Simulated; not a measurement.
**CeAgSb2: parallel and opposed starts**

Wanted: the moments of CeAgSb2 and the energy of each order that was tried.

Method: PBE with U = 6 eV on Ce f; plane-wave spin-polarised DFT, collinear, default PAW files, self-consistent single point.

### Step 1. Starting point

It takes space group P4/nmm (No. 129, tetragonal). Conventional cell: a = 4.364 Å, b = 4.364 Å, c = 10.722 Å, α = 90.00°, β = 90.00°, γ = 90.00°. Nearest to Ce lie 8 Sb at 3.23 to 3.36 Å and 4 Ag at 3.56 Å. Ag has 4 Sb at 2.87 Å and 4 Ag at 3.09 Å and 4 Ce at 3.56 Å nearest. Nearest to Sb lie 4 Sb at 3.09 Å and 4 Ce at 3.36 Å. Nearest to Sb lie 4 Ag at 2.87 Å and 4 Ce at 3.23 Å. Farther neighbours are not listed.

Coordinates:

```cif
data_structure
_symmetry_space_group_name_H-M 'P4/nmm:1'
_symmetry_Int_Tables_number 129
_cell_length_a 4.3641
_cell_length_b 4.3641
_cell_length_c 10.7220
_cell_angle_alpha 90.000
_cell_angle_beta 90.000
_cell_angle_gamma 90.000
_cell_volume 204.20
loop_
_atom_site_label
_atom_site_type_symbol
_atom_site_symmetry_multiplicity
_atom_site_Wyckoff_symbol
_atom_site_fract_x
_atom_site_fract_y
_atom_site_fract_z
_atom_site_occupancy
Ce1 Ce 2 c 0.50000 0.00000 0.23788 1
Ag1 Ag 2 b 0.00000 0.00000 0.50000 1
Sb1 Sb 2 a 0.00000 0.00000 0.00000 1
Sb2 Sb 2 c 0.50000 0.00000 0.67363 1
```

### Step 2. Order 1, typed as ferro ++

The first start has every moment pointing the same way.

File input.yaml:

```yaml
crystal:
  lattice:
    - [4.3641, 0.0, 0.0]
    - [0.0, 4.3641, 0.0]
    - [0.0, 0.0, 10.722]
  atoms:
    - { symbol: Ce, position: [0.5, 0.0, 0.23788], spin: 1.0 }
    - { symbol: Ce, position: [0.0, 0.5, 0.76212], spin: 1.0 }
    - { symbol: Ag, position: [0.0, 0.0, 0.5] }
    - { symbol: Ag, position: [0.5, 0.5, 0.5] }
    - { symbol: Sb, position: [0.0, 0.0, 0.0] }
    - { symbol: Sb, position: [0.5, 0.5, 0.0] }
    - { symbol: Sb, position: [0.5, 0.0, 0.67363] }
    - { symbol: Sb, position: [0.0, 0.5, 0.32637] }
magnetization:
  spin_polarized: true
kpoints:
  mp_grid: { grid: [8, 8, 4] }
hamiltonian:
  xc: pbe
  hubbard: { sites: [{ species: Ce, l: f, u_eff: 6.0 }] }
scf:
  occupations: { method: fermi_dirac, width: 0.1 }
checkpoint:
  write: ground.run
  compress: false
  write_wavefunctions: false
  write_every: 100000
```

On the command line:

```
$ dft run input.yaml --threads 4 --pin off --max-ram 8192MiB --backend cpu --events-out ev --progress --plain --runs-dir out
```

The runs that follow: run 2 (antiferro q=(0,0,1/2) +−+−); order 3, typed as antiferro q=(0,1/2,0) +−+−; start 4: antiferro +−; run 5 (antiferro q=(0,0,1/2) +−−+); run 6 (ferro ++); energies of the orders; do the couplings give these energies?. Settings of the main run: cutoff 420 eV, 8×8×4 k-mesh, Fermi-Dirac occupations, smearing width 0.1 eV, start orbitals atoms.

In doubt: a part-filled 4f shell, where there is one, can sit in one of many states (in some of the runs), so energies may not be the lowest and differences between runs may mislead; couplings from runs with rigid moments are approximate, which bears on exchange couplings and what follows from them; derivatives with an open 4f shell can jump between states (in some of the runs), which bears on exchange couplings and what follows from them.

**Question.** What will these runs give for the net moment a cell in that state?

Of the runs that finished, the antiferromagnetic state from the start «antiferro q=(0,0,1/2) +−+−» lies lowest, with moments up to 1.00 μB, 0.069 meV a magnetic atom below the next, another antiferromagnetic state. The two lowest states lie so close that the mesh, the functional or spin–orbit coupling could swap them. The moments on Ce change by no more than 1 % between the orders, so they keep their size.

```
lowest state found              : antiferromagnetic (started as antiferro q=(0,0,1/2) +−+−)
net moment a cell in that state : 0 μB
next state                      : antiferromagnetic, 0.0693 meV a magnetic atom higher
```

A coupling run on the lowest state with moments reads a negative rotation (-0.26 meV a cell at q = (0.00, -0.50, 0.00) of its cell, a point of a coarse mesh), so another order, collinear or not, may lie lower; for orders in the ranking the self-consistent energies outweigh this reading. The couplings rank the orders otherwise than the self-consistent runs; why was not tested. Not in the ranking, since the run did not finish: «antiferro q=(0,1/2,0) +−+−».

Wall times in the study that this comes from, which may hold more runs than are used here (PBE+U, spin-polarised, CeAgSb2, cutoff 420 eV), all on 4 threads of Arm Neoverse V2, shared host:

| run | atoms | k-mesh | runs | wall time |
| --- | --- | --- | --- | --- |
| SCF | 8 | 8×8×4 | 3 | 92 s to 2.1 min each |
| SCF | 16 | 8×8×2 | 2 | 2.9 min each |
| SCF (stopped at its time limit) | 16 | 8×4×4 | 1 | 4.3 min |
| SCF, exchange couplings and bands, from a saved state | 16 | 8×8×2 | 1 | 25 min |

Each time is that of one step. Some steps read the files of earlier runs, which need not all be listed here.

[Logs and program files are shortened in this print: banners, set-up blocks, solver, clock and traceback lines can be left out without a mark of their own.]

[Logs are printed without paths, hosts, clocks, repeated set-up lines and the standing remarks that a program may print on its own settings, such as how far it seeks lower states.]

[Hosts, paths, dates, database ids (printed as entryN), source tags and the programs' standing remarks are cut or masked in the printed files.]

[Where a cell is said to come from a database of computed structures, the database is the Materials Project.]
